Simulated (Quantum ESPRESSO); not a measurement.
# GdAlCu4: parallel moments in the primitive cell, part 2 of 2

Does GdAlCu4 keep a moment from a parallel start?

Quantum ESPRESSO 7.5; PBE with U = 4.8 eV on Gd f (atomic projectors); plane waves with SSSP 1.3 efficiency PBE potentials, no spin-orbit coupling.

So far: Starting point; Run 1, typed as ferro +.

**3. Start 2: no spin polarisation**

pw.in

```
&CONTROL
  calculation = 'scf'
  prefix = 'pwscf'
  outdir = './tmp'
  pseudo_dir = './pseudo'
  disk_io = 'nowf'
/
&SYSTEM
  ibrav = 0
  nat = 6
  ntyp = 3
  ecutwfc = 50
  ecutrho = 396
  nbnd = 43
  occupations = 'smearing'
  smearing = 'fd'
  degauss = 0.00734986
/
&ELECTRONS
  conv_thr = 1.2d-08
  electron_maxstep = 150
  mixing_beta = 0.3
/
ATOMIC_SPECIES
Gd    157.2500 Gd.paw.z_18.atompaw.wentzcovitch.v1.2.upf
Al     26.9815 Al.pbe-n-kjpaw_psl.1.0.0.UPF
Cu     63.5460 Cu.paw.z_11.ld1.psl.v1.0.0-low.upf
CELL_PARAMETERS bohr
   9.7182887283    0.0000000000    0.0000000000
  -4.8591443642    8.4162849199    0.0000000000
   0.0000000000    0.0000000000    7.5905444665
ATOMIC_POSITIONS crystal
Gd      0.3333333300    0.6666666700    0.0000000000
Al      0.0000000000    0.0000000000    0.0000000000
Cu      0.6666666700    0.3333333300    0.0000000000
Cu      0.8323067500    0.1676932500    0.5000000000
Cu      0.8323067500    0.6646135100    0.5000000000
Cu      0.3353864900    0.1676932500    0.5000000000
K_POINTS automatic
4 4 4 0 0 0
HUBBARD {atomic}
U Gd-4f 4.8000
```

The run is started by

```
$ OMP_NUM_THREADS=1 mpirun -n 2 pw.x -nk 2 -in pw.in > pw.out
```

The program printed:

```text
[banner, memory and clock lines left out]
Program PWSCF v.7.5 starts

     file Gd.paw.z_18.atompaw.wentzcovitch.v1.2.upf: wavefunction(s)  6S 0P 5D 0D 4F 0F renormalized
     file Al.pbe-n-kjpaw_psl.1.0.0.UPF: wavefunction(s)  3S 3P renormalized
     file Cu.paw.z_11.ld1.psl.v1.0.0-low.upf: wavefunction(s)  4S 3D renormalized
     Message from routine setup:
     using ibrav=0 with symmetry is DISCOURAGED, use correct ibrav instead

     bravais-lattice index     =            0
     lattice parameter (alat)  =       9.7183  a.u.
     unit-cell volume          =     620.8450 (a.u.)^3
     number of atoms/cell      =            6
     number of atomic types    =            3
     number of electrons       =        65.00
     number of Kohn-Sham states=           43
     kinetic-energy cutoff     =      50.0000  Ry
     charge density cutoff     =     396.0000  Ry
     scf convergence threshold =      1.2E-08
     mixing beta               =       0.3000
     number of iterations used =            8  plain     mixing
     Exchange-correlation= SLA  PW   PBX  PBC
                           (   1   4   3   4   0   0   0)
     Hubbard projectors: atomic
     Hubbard parameters of DFT+U (Dudarev formulation) in eV:
     U(Gd-4f) =  4.8000

     Internal variables: lda_plus_u =T, lda_plus_u_kind = 0

     Internal variables: orbital_resolved =F, hub_pot_fix =F, apply_U = F

     celldm(1)=   9.718289  celldm(2)=   0.000000  celldm(3)=   0.000000
     celldm(4)=   0.000000  celldm(5)=   0.000000  celldm(6)=   0.000000

     crystal axes: (cart. coord. in units of alat)
               a(1) = (   1.000000   0.000000   0.000000 )
               a(2) = (  -0.500000   0.866025   0.000000 )
               a(3) = (   0.000000   0.000000   0.781058 )

     reciprocal axes: (cart. coord. in units 2 pi/alat)
               b(1) = (  1.000000  0.577350 -0.000000 )
               b(2) = (  0.000000  1.154701  0.000000 )
               b(3) = (  0.000000 -0.000000  1.280315 )

     PseudoPot. # 1 for Gd read from file:
     Gd.paw.z_18.atompaw.wentzcovitch.v1.2.upf
     Pseudo is Projector augmented-wave + core cor, Zval = 18.0

     PseudoPot. # 2 for Al read from file:
     Al.pbe-n-kjpaw_psl.1.0.0.UPF
     Pseudo is Projector augmented-wave + core cor, Zval =  3.0

     PseudoPot. # 3 for Cu read from file:
     Cu.paw.z_11.ld1.psl.v1.0.0-low.upf
     Pseudo is Projector augmented-wave + core cor, Zval = 11.0

     atomic species   valence    mass     pseudopotential
     Gd               18.00   157.25000     Gd( 1.00)
     Al                3.00    26.98150     Al( 1.00)
     Cu               11.00    63.54600     Cu( 1.00)

     12 Sym. Ops. (no inversion) found

   Cartesian axes

     site n.     atom                  positions (alat units)
         1        Gd     tau(   1) = (  -0.0000000   0.5773503   0.0000000  )
         2        Al     tau(   2) = (   0.0000000   0.0000000   0.0000000  )
         3        Cu     tau(   3) = (   0.5000000   0.2886751   0.0000000  )
         4        Cu     tau(   4) = (   0.7484601   0.1452266   0.3905289  )
         5        Cu     tau(   5) = (   0.5000000   0.5755722   0.3905289  )
         6        Cu     tau(   6) = (   0.2515399   0.1452266   0.3905289  )

     number of k points=    12  Fermi-Dirac smearing, width (Ry)=  0.0073
                       cart. coord. in units 2pi/alat
        k(    1) = (   0.0000000   0.0000000   0.0000000), wk =   0.0312500
        k(    2) = (   0.0000000   0.0000000   0.3200788), wk =   0.0625000
        k(    3) = (   0.0000000   0.0000000  -0.6401576), wk =   0.0312500
        k(    4) = (   0.0000000   0.2886751   0.0000000), wk =   0.1875000
        k(    5) = (   0.0000000   0.2886751   0.3200788), wk =   0.3750000
        [... 7 further k-points ...]

     Dense  grid:    82459 G-vectors     FFT dimensions: (  64,  64,  50)

     Smooth grid:    29663 G-vectors     FFT dimensions: (  45,  45,  36)

     Initial potential from superposition of free atoms

     starting charge      64.9916, renormalised to      65.0000

     STARTING HUBBARD OCCUPATIONS:

     =================== HUBBARD OCCUPATIONS ===================
     ------------------------ ATOM    1 ------------------------
     Tr[ns(  1)] =   7.00000
     [... lines left out ...]
     Number of occupied Hubbard levels =    7.0000

     Atomic wfc used for Hubbard projectors are NOT orthogonalized

     Starting wfcs are   72 randomized atomic wfcs
     Checking if some PAW data can be deallocated...

     Self-consistent Calculation

     iteration #  1     ecut=    50.00 Ry     beta= 0.30
     Davidson diagonalization with overlap
     ethr =  1.00E-02,  avg # of iterations =  2.0

     =================== HUBBARD OCCUPATIONS ===================
     ------------------------ ATOM    1 ------------------------
     Tr[ns(  1)] =  13.92455
     [... lines left out ...]
     Number of occupied Hubbard levels =   13.9245

     total energy              =   -1554.54541632 Ry
     estimated scf accuracy    <      34.56955187 Ry

     iteration #  2     ecut=    50.00 Ry     beta= 0.30
     Davidson diagonalization with overlap
     ethr =  1.00E-02,  avg # of iterations =  4.4

     total energy              =   -1580.34709557 Ry
     estimated scf accuracy    <      94.75503809 Ry

     [... further iterations left out ...]

     iteration # 47     ecut=    50.00 Ry     beta= 0.30
     Davidson diagonalization with overlap
     ethr =  3.93E-11,  avg # of iterations =  1.0

     total energy              =   -1574.86063994 Ry
     estimated scf accuracy    <       0.00000004 Ry

     iteration # 48     ecut=    50.00 Ry     beta= 0.30
     Davidson diagonalization with overlap
     ethr =  3.93E-11,  avg # of iterations =  1.4

     End of self-consistent calculation

     =================== HUBBARD OCCUPATIONS ===================
     ------------------------ ATOM    1 ------------------------
     Tr[ns(  1)] =   7.64517
     [... lines left out ...]
     Number of occupied Hubbard levels =    7.6452
     [... lines left out ...]
     the Fermi energy is    12.2101 ev

!    total energy              =   -1574.86063994 Ry
     total all-electron energy =    -14408.522486 Ry
     estimated scf accuracy    <          5.7E-09 Ry
     smearing contrib. (-TS)   =      -0.06765058 Ry
     internal energy E=F+TS    =   -1574.79298936 Ry

     The total energy is F=E-TS. E is the sum of the following terms:
     one-electron contribution =    -253.08354215 Ry
     hartree contribution      =     206.88256479 Ry
     xc contribution           =    -203.73416133 Ry
     ewald contribution        =    -465.21878431 Ry
     Hubbard energy            =       0.61204344 Ry
     one-center paw contrib.   =    -860.25110980 Ry

     convergence has been achieved in  48 iterations
```

Run time: 2.8 min. Hardware: 2 MPI ranks of Arm Neoverse V2, shared host; peak memory 0.95 GiB; 5.7 min of CPU time.

Read from the output:

```
smearing term TS : 0.9204 eV
final state      : non-magnetic (no spin polarisation)
```

**4. An input with a fault**

One input was spoiled on purpose, to see how the program answers.

pw.in: that of step 3 with these lines changed.

```diff
@@ -13,3 +13,3 @@
   ecutrho = 396
-  nbnd = 43
+  nbnd = 47
   occupations = 'smearing'
@@ -17,2 +17,6 @@
   degauss = 0.00734986
+  nspin = 2
+  starting_magnetization(1) = 0.3889
+  starting_magnetization(2) = 0
+  starting_magnetization(3) = 0
 /
@@ -20,3 +24,3 @@
   conv_thr = 1.2d-08
-  electron_maxstep = 150
+  electron_maxstep = 75
   mixing_beta = 0.3
@@ -27,6 +31,6 @@
 Cu     63.5460 Cu.paw.z_11.ld1.psl.v1.0.0-low.upf
-CELL_PARAMETERS bohr
-   9.7182887283    0.0000000000    0.0000000000
-  -4.8591443642    8.4162849199    0.0000000000
-   0.0000000000    0.0000000000    7.5905444665
+CELL_PARAMETERS angstrom
+   5.1426969240    0.0000000000    0.0000000000
+  -2.5713484620    4.4537061801    0.0000000000
+   0.0000000000    0.0000000000    4.0167431500
 ATOMIC_POSITIONS crystal
@@ -41,2 +45,2 @@
 HUBBARD {atomic}
-U Gd-4f 4.8000
+U Gd-4f -4.0000
```

The program printed:

```text
     [... lines left out ...]
Program PWSCF v.7.5 starts
     Error in routine card_hubbard (2):
     Unknown case for lda_plus_u_kind...
 %%%%%%%%%%%%%%%%%%%%%%%%%%%%%%%%%%%%%%%%%%%%%%%%%%%%%%%%%%%%%%%%%%%%%%%%%%%%%%
     stopping ...
```

The job ended after 0.75 s (2 MPI ranks; peak memory 0.07 GiB).

The program refused the input before any cycle.

The program's message: “card_hubbard (2): Unknown case for lda_plus_u_kind...”

The fault put into the input: a negative U.

**5. The states side by side**

An order is kept where moments of 0.15 μB or more survive with the typed signs; meshes match where a doubled cell samples the same k points as the first cell.

Orders:

| start | final state | typed order kept | energy over the lowest (meV a seeded atom) | largest site moment (μB) | net moment (μB a cell of the first run) | mesh matched | CPU time (s) |
| --- | --- | --- | --- | --- | --- | --- | --- |
| ferro + | ferromagnetic | yes | 0 | 7.099 | 7.332 | yes | 194.2 |
| no spin polarisation | non-magnetic | - | 15328 | 0 | 0 | yes | 341.2 |

**6. Occupations of the corrected shells in the lowest state**

Occupations of the Hubbard shells:

| block | type | shell | spin | electrons | occupation numbers |
| --- | --- | --- | --- | --- | --- |
| 1 | Gd | 4f | up | 7.01 | 1.001 1.001 1.001 1.001 1.002 1.002 1.002 |
| 1 | Gd | 4f | down | 0.0318 | 0.003 0.004 0.004 0.004 0.004 0.005 0.007 |

**7. Outcome**

```
state found                              : ferromagnetic (from ferro +)
largest site moment                      : 7.10 μB
state without moments (under the same U) : 15328 meV a seeded atom higher
```

What this shows: Under a U the spinless run pays the Hubbard penalty of a partly filled shell, so its energy overstates what forming the moments gains. No opposed start was run, so this says nothing of the order that the crystal takes. The 4f shell is half filled, so the spin-only picture is fair. Energies are free energies at an electronic temperature of 1160 K, which lowers moments and differences where the moments are itinerant. The cutoff lies under the 55 Ry that these files are usually run at. In another run degenerate orbitals of a corrected shell are partly filled, so under the U its energy may be too high.

[Logs and program files are shortened in this print: banners, set-up blocks, solver, clock and traceback lines can be left out without a mark of their own.]

[Logs are printed without paths, hosts, clocks, repeated set-up lines and the standing remarks that a program may print on its own settings, such as how far it seeks lower states.]

[Hosts, paths, dates, database ids (printed as entryN), source tags and the programs' standing remarks are cut or masked in the printed files.]

[Where a cell is said to come from a database of computed structures, the database is the Materials Project.]
